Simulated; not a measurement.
## Formation energy and levels of the substitutional impurity N_O in HfO2 (P2_1/c)

Wanted: the transition levels of a substitutional impurity in HfO2 (P2_1/c), from a cell of 96 host atoms with 1 O taken out and 1 N put in.

Calculated with an electronic-structure code; place-levels on r2SCAN runs: charge-transition levels and formation energies with image-charge correction and potential alignment at the atomic sites; PAW set soft_1.

### 1. The structure

The cell holds 96 atoms: 32 Hf, 63 O and 1 N. Cell: a = 10.229 Å, b = 10.363 Å, c = 10.593 Å, α = 90.0°, β = 99.5°, γ = 90.0°. It derives from HfO2 (space group P2_1/c). Nearest the centre at fractional (0.535, 0.583, 0.422): N84 at 0.00 Å, Hf73 at 2.04 Å, Hf2 at 2.05 Å, Hf88 at 2.14 Å, O91 at 2.53 Å, O22 at 2.57 Å, O93 at 2.79 Å, O81 at 2.79 Å.

Screening for the image-charge correction: ε∞ = principal values (4.69, 5.07, 5.10), ε0 = principal values (14.94, 18.84, 20.97), from a response run on this crystal (DFPT, PBEsol) at that run's own cell.

The cell's shortest repeat is 10.2 Å.

### 2. Charge states

A transition level is the Fermi level at which two charge states cost the same, so each charge needs its own total energy, at its own relaxed structure.

Each atom starts 0.05 Å or so off its site in a random direction. Forces are taken at one point at (¼, ¼, ¼). The cell holds 1 electron more than the neutral one, with a uniform background that keeps it neutral on the whole.

The sampling was tested on the host first: at the k-points planned (1x1x1 shifted 0.25 0.25 0.25) its energy lies 0.000 eV an atom from the dense-mesh value, under the bound of 0.02 eV set for this test; that bounds the host's error, not the defect's.

One state's input; the others differ in charge, spin, start and seed, and in occupations where the table says so.

The input, qm1.relax/input.yaml:

```yaml
crystal:
  lattice:
    - [10.2294522, 0.0, 0.00878038]
    - [0.0, 10.36262891, 0.0]
    - [-1.75043947, 0.0, 10.44767384]
  atoms:
    - { symbol: Hf, position: [0.13808868, 0.22908634, 0.35413073] }
    - { symbol: Hf, position: [0.36191132, 0.47908634, 0.39586927] }
    - { symbol: Hf, position: [0.36191132, 0.27091366, 0.14586927] }
    - { symbol: Hf, position: [0.13808868, 0.02091366, 0.10413073] }
    - { symbol: O, position: [0.22399851, 0.37118579, 0.48921099] }
    - { symbol: O, position: [0.27600149, 0.12118579, 0.26078901] }
    - { symbol: O, position: [0.27600149, 0.12881421, 0.01078901] }
    - { symbol: O, position: [0.22399851, 0.37881421, 0.23921099] }
    - { symbol: O, position: [0.03497133, 0.16673775, 0.17213158] }
    - { symbol: O, position: [0.46502867, 0.41673775, 0.07786842] }
    - { symbol: O, position: [0.46502867, 0.33326225, 0.32786842] }
    - { symbol: O, position: [0.03497133, 0.08326225, 0.42213158] }
    - { symbol: Hf, position: [0.13808868, 0.22908634, 0.85413073] }
    - { symbol: Hf, position: [0.36191132, 0.47908634, 0.89586927] }
    - { symbol: Hf, position: [0.36191132, 0.27091366, 0.64586927] }
    - { symbol: Hf, position: [0.13808868, 0.02091366, 0.60413073] }
    - { symbol: O, position: [0.22399851, 0.37118579, 0.98921099] }
    - { symbol: O, position: [0.27600149, 0.12118579, 0.76078901] }
    - { symbol: O, position: [0.27600149, 0.12881421, 0.51078901] }
    - { symbol: O, position: [0.22399851, 0.37881421, 0.73921099] }
    - { symbol: O, position: [0.03497133, 0.16673775, 0.67213158] }
    - { symbol: O, position: [0.46502867, 0.41673775, 0.57786842] }
    - { symbol: O, position: [0.46502867, 0.33326225, 0.82786842] }
    - { symbol: O, position: [0.03497133, 0.08326225, 0.92213158] }
    - { symbol: Hf, position: [0.13808868, 0.72908634, 0.35413073] }
    - { symbol: Hf, position: [0.36191132, 0.97908634, 0.39586927] }
    - { symbol: Hf, position: [0.36191132, 0.77091366, 0.14586927] }
    - { symbol: Hf, position: [0.13808868, 0.52091366, 0.10413073] }
    - { symbol: O, position: [0.22399851, 0.87118579, 0.48921099] }
    - { symbol: O, position: [0.27600149, 0.62118579, 0.26078901] }
    - { symbol: O, position: [0.27600149, 0.62881421, 0.01078901] }
    - { symbol: O, position: [0.22399851, 0.87881421, 0.23921099] }
    - { symbol: O, position: [0.03497133, 0.66673775, 0.17213158] }
    - { symbol: O, position: [0.46502867, 0.91673775, 0.07786842] }
    - { symbol: O, position: [0.46502867, 0.83326225, 0.32786842] }
    - { symbol: O, position: [0.03497133, 0.58326225, 0.42213158] }
    - { symbol: Hf, position: [0.13808868, 0.72908634, 0.85413073] }
    - { symbol: Hf, position: [0.36191132, 0.97908634, 0.89586927] }
    - { symbol: Hf, position: [0.36191132, 0.77091366, 0.64586927] }
    - { symbol: Hf, position: [0.13808868, 0.52091366, 0.60413073] }
    - { symbol: O, position: [0.22399851, 0.87118579, 0.98921099] }
    - { symbol: O, position: [0.27600149, 0.62118579, 0.76078901] }
    - { symbol: O, position: [0.27600149, 0.62881421, 0.51078901] }
    - { symbol: O, position: [0.22399851, 0.87881421, 0.73921099] }
    - { symbol: O, position: [0.03497133, 0.66673775, 0.67213158] }
    - { symbol: O, position: [0.46502867, 0.91673775, 0.57786842] }
[... 2 lines left out ...]
    - { symbol: Hf, position: [0.63808868, 0.22908634, 0.35413073] }
    - { symbol: Hf, position: [0.86191132, 0.47908634, 0.39586927] }
    - { symbol: Hf, position: [0.86191132, 0.27091366, 0.14586927] }
    - { symbol: Hf, position: [0.63808868, 0.02091366, 0.10413073] }
[... 8 lines left out ...]
    - { symbol: Hf, position: [0.63808868, 0.22908634, 0.85413073] }
    - { symbol: Hf, position: [0.86191132, 0.47908634, 0.89586927] }
    - { symbol: Hf, position: [0.86191132, 0.27091366, 0.64586927] }
    - { symbol: Hf, position: [0.63808868, 0.02091366, 0.60413073] }
[... 8 lines left out ...]
    - { symbol: Hf, position: [0.63808868, 0.72908634, 0.35413073] }
    - { symbol: Hf, position: [0.86191132, 0.97908634, 0.39586927] }
    - { symbol: Hf, position: [0.86191132, 0.77091366, 0.14586927] }
    - { symbol: Hf, position: [0.63808868, 0.52091366, 0.10413073] }
[... 7 lines left out ...]
    - { symbol: "N", position: [0.53497133, 0.58326225, 0.42213158] }
    - { symbol: Hf, position: [0.63808868, 0.72908634, 0.85413073] }
    - { symbol: Hf, position: [0.86191132, 0.97908634, 0.89586927] }
    - { symbol: Hf, position: [0.86191132, 0.77091366, 0.64586927] }
    - { symbol: Hf, position: [0.63808868, 0.52091366, 0.60413073] }
    - { symbol: O, position: [0.72399851, 0.87118579, 0.98921099] }
    - { symbol: O, position: [0.77600149, 0.62118579, 0.76078901] }
    - { symbol: O, position: [0.77600149, 0.62881421, 0.51078901] }
    - { symbol: O, position: [0.72399851, 0.87881421, 0.73921099] }
    - { symbol: O, position: [0.53497133, 0.66673775, 0.67213158] }
    - { symbol: O, position: [0.96502867, 0.91673775, 0.57786842] }
    - { symbol: O, position: [0.96502867, 0.83326225, 0.82786842] }
    - { symbol: O, position: [0.53497133, 0.58326225, 0.92213158] }
  host:
    repeats: [2, 2, 2]
    atoms:
      - { symbol: Hf, position: [0.27617736, 0.45817268, 0.70826145] }
      - { symbol: Hf, position: [0.72382264, 0.95817268, 0.79173855] }
      # ... 10 more atoms of the perfect host
total_charge: -1
basis:
  ecutwfc: 500
  xc_grid: 2
hamiltonian:
  xc: r2scan
  pseudopotentials: { kind: paw, paw: { folder: soft_1 } }
kpoints:
  mp_grid: { grid: [1, 1, 1], shift: [0.25, 0.25, 0.25] }
scf:
  occupations: { method: fixed }
  max_iter: 80
output:
  forces: true
  charged_corrections:
    epsilon: [[5.04, 0.0, 0.14], [0.0, 5.07, 0.0], [0.14, 0.0, 4.75]]
    static_epsilon: [[20.65, 0.0, 1.35], [0.0, 18.84, 0.0], [1.35, 0.0, 15.26]]
    defect_position: [0.534971, 0.583262, 0.422132]
relax:
  f_tol: 0.02
  max_steps: 80
  random_displacement: { amplitude: 0.05, seed: 2918 }
checkpoint:
  write: "../qm1.relax.run"
  compress: false
  write_wavefunctions: true
  write_every: 100000
```

Launch:

```sh
> dft run input.yaml --threads 6 --pin off --max-ram 37683MiB --backend cuda --events-out ev --progress --plain --runs-dir out
```

The relaxed structure is kept and the sampling changed to a 2×2×2 shifted mesh.

The run of this state that the levels use, under r2SCAN:

The input, qm1.point/input.yaml:

```yaml
crystal:
  checkpoint: "../qm1.relax.run"
  host: checkpoint
total_charge: -1
basis:
  ecutwfc: 500
  xc_grid: 2
hamiltonian:
  xc: r2scan
  pseudopotentials: { kind: paw, paw: { folder: soft_1 } }
kpoints:
  mp_grid: { grid: [2, 2, 2], shift: [0.5, 0.5, 0.5] }
scf:
  occupations: { method: fermi_dirac, width: 0.01 }
  max_iter: 80
output:
  forces: true
  eigenvalues: true
  charged_corrections:
    epsilon: [[5.04, 0.0, 0.14], [0.0, 5.07, 0.0], [0.14, 0.0, 4.75]]
    static_epsilon: [[20.65, 0.0, 1.35], [0.0, 18.84, 0.0], [1.35, 0.0, 15.26]]
    defect_position: [0.534971, 0.583262, 0.422132]
  eigenstates: { localisation: true }
  populations: true
  band_densities: [{ bands: [v1, v1] }, { bands: [c1, c1] }]
  write_density: true
  write_potential: true
  volumetric_format: npy
  elf: true
checkpoint:
  read: "../qm1.relax.run"
  write: "../qm1.point.run"
  compress: false
  write_wavefunctions: false
  write_every: 100000
```

Relaxations under r2SCAN at one point at (¼, ¼, ¼); times on 1 × NVIDIA H100 80GB HBM3 with 6 threads of AMD EPYC 7R13 (Zen 3), shared host:

```csv
charge,moment (μB),occupations,outcome,steps,largest displacement against the far atoms (Å),time
−1,0,fixed,converged,7,0.09,20 s
0,1,fixed,converged,7,0.09,30 s
+1,0,fixed,converged,6,0.13,17 s
+1,2,fixed,converged,7,0.23,31 s
```

Single points under r2SCAN at a 2×2×2 shifted mesh; times on 1 × NVIDIA H100 80GB HBM3 with 6 threads of AMD EPYC 7R13 (Zen 3), shared host:

```csv
charge,moment (μB),occupations,outcome,time
−1,0,fermi-dirac,converged,16 s
0,1,fermi-dirac,converged,40 s
+1,0,fermi-dirac,converged,18 s
+1,2,fermi-dirac,converged,45 s
```

Distances (Å) from N84 to the nearest atoms after relaxation with r2SCAN:

```csv
charge,moment (μB),1.,2.,3.,4.,5.,6.
−1,0,Hf 1.99,Hf 2.01,Hf 2.07,O 2.60,O 2.62,O 2.85
0,1,Hf 2.10,Hf 2.10,Hf 2.18,O 2.59,O 2.62,O 2.79
+1,0,Hf 2.13,Hf 2.15,Hf 2.22,O 2.60,O 2.61,O 2.68
+1,2,Hf 2.15,Hf 2.16,Hf 2.46,O 2.57,O 2.61,O 2.64
```

### 3. Levels against the band edges, r2SCAN

A charged cell interacts with its images and the background, and its potential has another zero than the host's. place-levels removes the first by a point-charge model, screened by the static dielectric constant since the ions have relaxed around the charge, and the second by comparing potentials at atoms far from the defect.

The host is a run of the defect-free crystal in the same cutoffs, grids and k-points, so that basis and sampling errors cancel in part in the differences. Its band edges come from a run of the primitive cell that searches the zone for them. The host is run in a cell of 24 atoms on a matching mesh. Chemical potentials are energies per atom of O (O2 molecule) and N (N2 molecule), run with the same functional and cutoff.

The input, levels.point.yaml:

```yaml
host:
  run: host.point.run
  levels_from: { run: edges.point.run }
states: [qm1.point.run, q0_M1.point.run, qp1.point.run, qp1_M2.point.run]
geometry_from:
  qm1.point.run: qm1.relax.run
  q0_M1.point.run: q0_M1.relax.run
  qp1.point.run: qp1.relax.run
  qp1_M2.point.run: qp1_M2.relax.run
  host.point.run: host.relax.run
chemical_potentials:
  O:
    energy: -565.989614
    dataset: <sha256 of the dataset>
  "N":
    energy: -384.814403
    dataset: "<sha256 of the dataset>"
epsilon:
  - [5.04, 0.0, 0.14]
  - [0.0, 5.07, 0.0]
  - [0.14, 0.0, 4.75]
static_epsilon:
  - [20.65, 0.0, 1.35]
  - [0.0, 18.84, 0.0]
  - [1.35, 0.0, 15.26]
vertical:
  - { from: qm1.point.run, to: qm1.point_neutral.run }
  - { from: qp1.point.run, to: qp1.point_neutral.run }
  - { from: qp1_M2.point.run, to: qp1_M2.point_neutral.run }
```

Launch:

```sh
> dft place-levels levels.point.yaml -- --threads 6 --pin off --max-ram 37683MiB
```

Numbers of over 12 decimals in the logs are rounded to 6 here.

Log:

```text
[... repeated set-up lines and file paths are left out, and long positions are rounded to six places ...]
(+1/0) 0.701 eV above the valence edge, 3.895 eV under the conduction edge
(0/-1) 1.412 eV above the valence edge, 3.183 eV under the conduction edge
formation energy of charge +1: +4.812 eV with the Fermi level at the valence edge
formation energy of charge 0: +5.512 eV with the Fermi level at the valence edge
formation energy of charge -1: +6.925 eV with the Fermi level at the valence edge
vertical -1 to 0: no energy, since no alignment is typed
  the change from vertical[0].from (qm1.point.run) to vertical[0].to (qm1.point_neutral.run): by its potential at epsilon [[5.04, 0, 0.14], [0, 5.07, 0], [0.14, 0, 4.75]] it stands at 0.537 0.591 0.419, with an rms radius of about 1.6 Å (0.7 1.1 0.9 Å across [...]
vertical +1 to 0: no energy, since no alignment is typed
  the change from vertical[1].from (qp1.point.run) to vertical[1].to (qp1.point_neutral.run): by its spins about the atoms it stands at 0.524 0.593 0.421, with an rms radius of about 1.7 Å (0.9 1.1 1.0 Å across the planes of the cell's vectors); [...]
vertical +1 to 0: no energy, since no alignment is typed
  the change from vertical[2].from (qp1_M2.point.run) to vertical[2].to (qp1_M2.point_neutral.run): by its potential at epsilon [[5.04, 0, 0.14], [0, 5.07, 0], [0.14, 0, 4.75]] it stands at 0.531 0.590 0.413, with an rms radius of about 1.4 Å (0.6 0.6 1.1 Å [...]
  edges by r2scan of host.levels_from (edges.point.run), its mesh sampled to repeats of 30.69 Å (the valence edge +0.092 eV and the conduction edge -0.106 eV from those of the host's own run), gap 4.596 eV; the host is sampled to repeats of 26.92 Å
  the defect's cells are sampled to repeats of 26.92 Å, like sampling
  charge +1: -539895.6858 eV with its correction of +0.097 eV, at epsilon [[20.65, 0, 1.35], [0, 18.84, 0], [1.35, 0, 15.26]], aligned at sites: -0.0115 eV, mean over 49 atomic sites at or beyond 5.11 Å from the defect at [0.5350, 0.5833, 0.4221], with [...]
  charge 0: +0.000 eV for its dipole among its images, +0.000 omitted
  charge -1: -539868.3851 eV with its correction of +0.095 eV, at epsilon [[20.65, 0, 1.35], [0, 18.84, 0], [1.35, 0, 15.26]], aligned at sites: +0.0137 eV, mean over 49 atomic sites at or beyond 5.11 Å from the defect at [0.5350, 0.5833, 0.4221], with [...]
  charge +1: states[2] (qp1.point.run) stands 0.912 eV higher, with a moment of 0.00 μB against 2.00
  of states[3] (qp1_M2.point.run): stability_check_not_made
  of states[1] (q0_M1.point.run): stability_check_not_made
  of vertical[0].to (qm1.point_neutral.run): stability_check_not_made
  of vertical[1].to (qp1.point_neutral.run): stability_check_not_made
  of vertical[2].from (qp1_M2.point.run): stability_check_not_made
  of vertical[2].to (qp1_M2.point_neutral.run): it set out from the moments of a save, which an earlier run chose (saved_moments_taken); stability_check_not_made
```

Run time: 0.56 s. Hardware: 6 threads of AMD EPYC 7R13 (Zen 3), shared host.

Levels between the charges placed, in eV above the valence top:

```csv
,gap (eV),(+1/0),(0/−1)
r2SCAN,4.60,0.70,1.41
```

Corrections by state:

```csv
charge,moment (μB),image terms and alignment (eV),band filling (eV),ε used,"over the lowest of its charge, as the program ranks them, band filling apart (eV)"
+1,2.0,0.097,-,"principal values (14.94, 18.84, 20.97)",0.000
0,1.0,0.000,-,-,0.000
−1,0.0,0.095,-,"principal values (14.94, 18.84, 20.97)",0.000
+1,0.0,0.081,-,"principal values (14.94, 18.84, 20.97)",0.912
```

The charged structures listed were also run neutral, and place-levels reads from each pair, by the potential or the spins, how wide the charge is by which they differ; that can be the carrier of either run.

```csv
charge,rms radius (Å),spread where it is widest against the cell (Å),wide from (Å),reading
+1,1.4,1.12,1.81,narrow
−1,1.6,1.15,1.79,narrow
```

The neutral runs of these pairs need not share the spin of the lowest neutral state, and very wide values only mean spread over the cell.

From the program's caveats on the states, each cut to its opening words:

- charge +1 (2 μB), 0 (1 μB): flagged: stability check not made

The host's formation energy from the elements is -3.796 eV per atom; it sets how far the chemical potentials can move.

Limit set by the element alone; other compounds of these elements are not counted. Chemical potentials from the elements' reference states: Hf 0.00 eV, O -5.69 eV, N 0.00 eV. Formation energies (Hf-rich), with the Fermi level at the valence top and at the conduction bottom (gap 4.60 eV):

```csv
charge,at valence top (eV),at conduction bottom (eV),correction included (eV)
+1,-0.88,3.71,0.10
0,-0.18,-0.18,0.00
−1,1.23,-3.36,0.09
```

| Fermi level (eV) | lowest formation energy (eV) |
| --- | --- |
| 0.00 | -0.88 |
| 0.42 | -0.46 |
| 0.83 | -0.18 |
| 1.25 | -0.18 |
| 1.67 | -0.44 |
| 2.09 | -0.86 |
| 2.51 | -1.28 |
| 2.93 | -1.69 |
| 3.34 | -2.11 |
| 3.76 | -2.53 |
| 4.18 | -2.95 |
| 4.60 | -3.36 |

Limit set by the element alone; other compounds of these elements are not counted. Chemical potentials from the elements' reference states: O 0.00 eV, Hf -11.39 eV, N 0.00 eV. Formation energy by charge state (O-rich; gap 4.60 eV):

```csv
charge,at valence top (eV),at conduction bottom (eV),correction included (eV)
+1,4.81,9.41,0.10
0,5.51,5.51,0.00
−1,6.92,2.33,0.09
```

```tsv
Fermi level (eV)	lowest formation energy (eV)
0.00	4.81
0.42	5.23
0.83	5.51
1.25	5.51
1.67	5.26
2.09	4.84
2.51	4.42
2.93	4.00
3.34	3.58
3.76	3.16
4.18	2.75
4.60	2.33
```

### 4. Effect of the sampling

The relaxations' own energies give the levels at their sampling, for comparison.

The input, levels.relax_mesh.yaml:

```yaml
host:
  run: host.relax.run
  levels_from: { run: edges.relax.run }
states: [qm1.relax.run, q0_M1.relax.run, qp1.relax.run, qp1_M2.relax.run]
chemical_potentials:
  O:
    energy: -565.989614
    dataset: <sha256 of the dataset>
  "N":
    energy: -384.814403
    dataset: "<sha256 of the dataset>"
```

Launch:

```sh
> dft place-levels levels.relax_mesh.yaml -- --threads 6 --pin off --max-ram 37683MiB
```

Log:

```text
(+1/0) 0.702 eV above the valence edge, 3.894 eV under the conduction edge
(0/-1) 1.412 eV above the valence edge, 3.184 eV under the conduction edge
formation energy of charge +1: +4.811 eV with the Fermi level at the valence edge
formation energy of charge 0: +5.512 eV with the Fermi level at the valence edge
formation energy of charge -1: +6.924 eV with the Fermi level at the valence edge
  edges by r2scan of host.levels_from (edges.relax.run), its mesh sampled to repeats of 30.69 Å (the valence edge +0.096 eV and the conduction edge -0.182 eV from those of the host's own run), gap 4.596 eV; the host is sampled to repeats of 14.56 Å
[... the lines on each state left out ...]
```

The job ended after 0.19 s (6 threads).

Levels between neighbouring charges, in eV above the valence top:

```csv
,gap (eV),(+1/0),(0/−1)
"one point at (¼, ¼, ¼)",4.60,0.70,1.41
a 2×2×2 shifted mesh,4.60,0.70,1.41
```

Going from one point at (¼, ¼, ¼) to a 2×2×2 shifted mesh moves the levels that carry no band-filling term by up to 0.00 eV and formation energies against the elements by up to 0.00 eV.

### 5. Outcome

```json
{"gap of the host": "4.60 eV (r2SCAN)", "level (plus 1/0)": "0.70 eV above the valence top", "level (0/minus 1)": "1.41 eV above the valence top", "lowest of the charges placed, just above the valence top (0.02 eV)": "+1", "lowest of the charges placed, just below the conduction bottom (0.02 eV)": "−1", "lowest formation energy at mid-gap of the charges run, Hf-rich": "-1.07 eV", "lowest formation energy at mid-gap of the charges run, O-rich": "4.63 eV"}
```

Of the charges placed (−1, 0 and +1), the lowest changes at 0.70 eV (+1/0) and 1.41 eV (0/−1) above the valence top, in a gap of 4.60 eV. Charges above +1 and below −1 were not placed, so these runs say nothing of levels that involve them. States placed: +1 at 2 μB and 0 μB; 0 at 1 μB; −1 at 0 μB. Other spin states or structures, where not listed, weren't placed. N is taken at its element; compounds, which aren't counted here, bound the chemical potentials and would shift these formation energies. The lowest formation energy (Hf-rich) is negative across the gap, so the defect would form by itself: these chemical potentials lie beyond what competing compounds allow, or the host is unstable against it. Going from one point at (¼, ¼, ¼) to a 2×2×2 shifted mesh moves the levels that carry no band-filling term by up to 0.00 eV and formation energies against the elements by up to 0.00 eV. Limits: r2SCAN makes the gap too small and tends to spread out bound carriers; where a gas molecule sets a chemical potential or the host's formation energy, its binding is uncorrected; spin–orbit coupling, which can matter with heavy atoms, is left out.

[Logs are printed without paths, hosts, clocks, repeated set-up lines and the standing remarks that a program may print on its own settings, such as how far it seeks lower states.]

[Hosts, paths, dates, database ids (printed as entryN), source tags and the programs' standing remarks are cut or masked in the printed files.]

[Where a table of states has a column of steps, it counts the stored structures, which are thinned; the runs took as many ionic steps or more.]

[A defect's name tells the site on which it was built; relaxed atoms can leave that site.]

[For some hosts the program warned that the k-mesh of the response run may be too coarse for force constants and the static dielectric constant; such warnings are not shown here.]
